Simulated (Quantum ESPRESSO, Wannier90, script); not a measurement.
# TB2J couplings of CrB2 against self-consistent energies, part 2 of 2

How well do couplings taken about one state of CrB2 predict the energy of another order?

Quantum ESPRESSO, Wannier90 and TB2J; PBE, plane waves, collinear spins.

So far. Step 2 (Self-consistent run): The run ends ferromagnetic, in the typed pattern. Step 7 (Couplings by TB2J, mesh 9×9×7): A run on the coarser mesh 5×5×5 gave -0.675 meV for the first shell, so the couplings aren't converged in the mesh.

## (8) Order with parallel moments +

Level of this step: PBE plane-wave DFT, collinear spins, PseudoDojo norm-conserving scalar-relativistic potentials (Quantum ESPRESSO).

Each order is converged on its own, with no rigid moments, to test what the couplings predict.

order.in reads:

```
&control
  calculation = 'scf', prefix = 'w', outdir = './tmp', pseudo_dir = './pseudo'
/
&system
  ibrav = 0, nat = 3, ntyp = 2
  ecutwfc = 57
  occupations = 'smearing', smearing = 'fd', degauss = 0.003675
  nspin = 2
  starting_magnetization(1) = 0.268
/
&electrons
  conv_thr = 1e-07, mixing_beta = 0.25, mixing_mode = 'local-TF', electron_maxstep = 100
/
CELL_PARAMETERS angstrom
 2.97000000 0.00000000 0.00000000
 -1.48500000 2.57209545 0.00000000
 0.00000000 0.00000000 3.07000000
ATOMIC_SPECIES
 Cr 1.0 Cr.upf
 B 1.0 B.upf
ATOMIC_POSITIONS crystal
 Cr 0.00000000 0.00000000 0.00000000
 B 0.33333333 0.66666667 0.50000000
 B 0.66666667 0.33333333 0.50000000
K_POINTS automatic
 12 12 10 0 0 0
```

Command:

```console
$ OMP_NUM_THREADS=1 mpirun -n 4 pw.x -nk 4 -in order.in > order.out
```

What it wrote:

```text
[excerpt: banner, timings and solver notes left out]
[banner, memory and clock lines left out]
     bravais-lattice index     =            0
     lattice parameter (alat)  =       5.6125  a.u.
     unit-cell volume          =     158.2627 (a.u.)^3
     number of atoms/cell      =            3
     number of atomic types    =            2
     number of electrons       =        20.00
[...]
xc contribution           =     -31.44137887 Ry
     ewald contribution        =    -136.36598400 Ry
     total magnetization       =     1.47 Bohr mag/cell
     absolute magnetization    =     1.61 Bohr mag/cell
     convergence has been achieved in  15 iterations
     XML data file, charge density, pseudopotentials, collected wavefunctions
                                        0.00s GPU  (    2897 calls)
                                        0.00s GPU  (    2897 calls)
[key lines of the parts left out:]
!    total energy              =    -189.74505940 Ry
the Fermi energy is    16.6124 ev
```

Wall time 16 s (4 MPI ranks of Arm Neoverse V2, shared host); 65 s of CPU time.

The typed signs were kept, and the largest moment is 1.41 μB.

## (9) Order antiferro q=(0,1/2,0) +−

The next order is run with the same settings on a mesh of roughly like spacing.

order.in reads:

```
&control
  calculation = 'scf', prefix = 'w', outdir = './tmp', pseudo_dir = './pseudo'
/
&system
  ibrav = 0, nat = 6, ntyp = 3
  ecutwfc = 57
  occupations = 'smearing', smearing = 'fd', degauss = 0.003675
  nspin = 2
  starting_magnetization(1) = 0.268
  starting_magnetization(2) = -0.268
/
&electrons
  conv_thr = 1e-07, mixing_beta = 0.25, mixing_mode = 'local-TF', electron_maxstep = 100
/
CELL_PARAMETERS angstrom
 2.97000000 0.00000000 0.00000000
 -2.97000000 5.14419090 0.00000000
 0.00000000 0.00000000 3.07000000
ATOMIC_SPECIES
 Cr1 1.0 Cr.upf
 Cr2 1.0 Cr.upf
 B 1.0 B.upf
ATOMIC_POSITIONS crystal
 Cr1 0.00000000 0.00000000 0.00000000
 Cr2 0.00000000 0.50000000 0.00000000
 B 0.33333333 0.33333333 0.50000000
 B 0.33333333 0.83333333 0.50000000
 B 0.66666667 0.16666667 0.50000000
 B 0.66666667 0.66666667 0.50000000
K_POINTS automatic
 12 6 10 0 0 0
```

What it wrote:

```text
[excerpt: banner, timings and solver notes left out]
[banner, memory and clock lines left out]
     bravais-lattice index     =            0
     lattice parameter (alat)  =       5.6125  a.u.
     unit-cell volume          =     316.5254 (a.u.)^3
     number of atoms/cell      =            6
     number of atomic types    =            3
     number of electrons       =        40.00
[...]
xc contribution           =     -62.88173985 Ry
     ewald contribution        =    -272.73196795 Ry
     total magnetization       =    -0.00 Bohr mag/cell
     absolute magnetization    =     3.22 Bohr mag/cell
     convergence has been achieved in  18 iterations
     XML data file, charge density, pseudopotentials, collected wavefunctions
                                        0.00s GPU  (    7228 calls)
                                        0.00s GPU  (    7228 calls)
[key lines of the parts left out:]
!    total energy              =    -379.49770205 Ry
the Fermi energy is    16.6928 ev
```

Elapsed: 1.8 min, on 4 MPI ranks.

The typed signs were kept, and the largest moment is 1.38 μB.

## (10) Order antiferro q=(0,0,1/2) +−

The next order is run with the same settings on a mesh of roughly like spacing.

This run holds the same structure in another cell (b 5.940 → 2.970 Å, c 3.070 → 6.140 Å).

order.in reads:

```
&control
  calculation = 'scf', prefix = 'w', outdir = './tmp', pseudo_dir = './pseudo'
/
&system
  ibrav = 0, nat = 6, ntyp = 3
  ecutwfc = 57
  occupations = 'smearing', smearing = 'fd', degauss = 0.003675
  nspin = 2
  starting_magnetization(1) = 0.268
  starting_magnetization(2) = -0.268
/
&electrons
  conv_thr = 1e-07, mixing_beta = 0.25, mixing_mode = 'local-TF', electron_maxstep = 100
/
CELL_PARAMETERS angstrom
 2.97000000 0.00000000 0.00000000
 -1.48500000 2.57209545 0.00000000
 0.00000000 0.00000000 6.14000000
ATOMIC_SPECIES
 Cr1 1.0 Cr.upf
 Cr2 1.0 Cr.upf
 B 1.0 B.upf
ATOMIC_POSITIONS crystal
 Cr1 0.00000000 0.00000000 0.00000000
 Cr2 0.00000000 0.00000000 0.50000000
 B 0.33333333 0.66666667 0.25000000
 B 0.33333333 0.66666667 0.75000000
 B 0.66666667 0.33333333 0.25000000
 B 0.66666667 0.33333333 0.75000000
K_POINTS automatic
 12 12 5 0 0 0
```

What it wrote:

```text
[excerpt: banner, timings and solver notes left out]
[banner, memory and clock lines left out]
     bravais-lattice index     =            0
     lattice parameter (alat)  =       5.6125  a.u.
     unit-cell volume          =     316.5254 (a.u.)^3
     number of atoms/cell      =            6
     number of atomic types    =            3
     number of electrons       =        40.00
[...]
xc contribution           =     -62.90885427 Ry
     ewald contribution        =    -272.73196795 Ry
     total magnetization       =    -0.00 Bohr mag/cell
     absolute magnetization    =     3.66 Bohr mag/cell
     convergence has been achieved in  16 iterations
     XML data file, charge density, pseudopotentials, collected wavefunctions
                                        0.00s GPU  (    2354 calls)
                                        0.00s GPU  (    2354 calls)
[key lines of the parts left out:]
!    total energy              =    -379.48687802 Ry
the Fermi energy is    16.5708 ev
```

It took 37 s on 4 MPI ranks; 2.5 min of CPU time.

The typed signs were kept, and the largest moment is 1.54 μB.

## (11) The test

With E = −Σ J e·e over ordered pairs, the couplings give each order's energy by summing J times the product of the signs. Wavevectors q are fractions of the reciprocal vectors of the primitive cell. Both columns are counted from the first order, in meV a magnetic atom.

```csv
order,largest moment (μB),self-consistent,from the couplings
ferro +,1.41,0.0,0.0
"antiferro q=(0,1/2,0) +−",1.38,-51.6,-29.6
"antiferro q=(0,0,1/2) +−",1.54,22.0,88.1
```

## (12) Outcome

```json
{"energy of antiferro q=(0,1/2,0) +− above the first order": "-51.6 meV self-consistent, -29.6 meV from the couplings", "energy of antiferro q=(0,0,1/2) +− above the first order": "22.0 meV self-consistent, 88.1 meV from the couplings"}
```

In words: For antiferro q=(0,1/2,0) +− the couplings predict -29.6 meV and the self-consistent runs give -51.6 meV, a ratio of 0.57. For antiferro q=(0,0,1/2) +− the couplings predict 88.1 meV and the self-consistent runs give 22.0 meV, a ratio of 4.00. Of the orders run, antiferro q=(0,1/2,0) +− lies lowest. The couplings aren't converged in the mesh, so the ratios are rough. The couplings reach to 7.9 Å, describe small rotations about one state, and rest on the on-site splitting alone; TB2J also has known faults with misplaced Wannier centres. Other orders than these were not tried.

[Logs and program files are shortened in this print: banners, set-up blocks, solver, clock and traceback lines can be left out without a mark of their own.]

[Logs are printed without paths, hosts, clocks, repeated set-up lines and the standing remarks that a program may print on its own settings, such as how far it seeks lower states.]

[Hosts, paths, dates, database ids (printed as entryN), source tags and the programs' standing remarks are cut or masked in the printed files.]

[Where a cell is said to come from a database of computed structures, the database is the Materials Project.]

[Lattice constants of own cells that a recipe calls measured were typed without a cited source.]

[This study's Quantum ESPRESSO runs used version 7.5.]
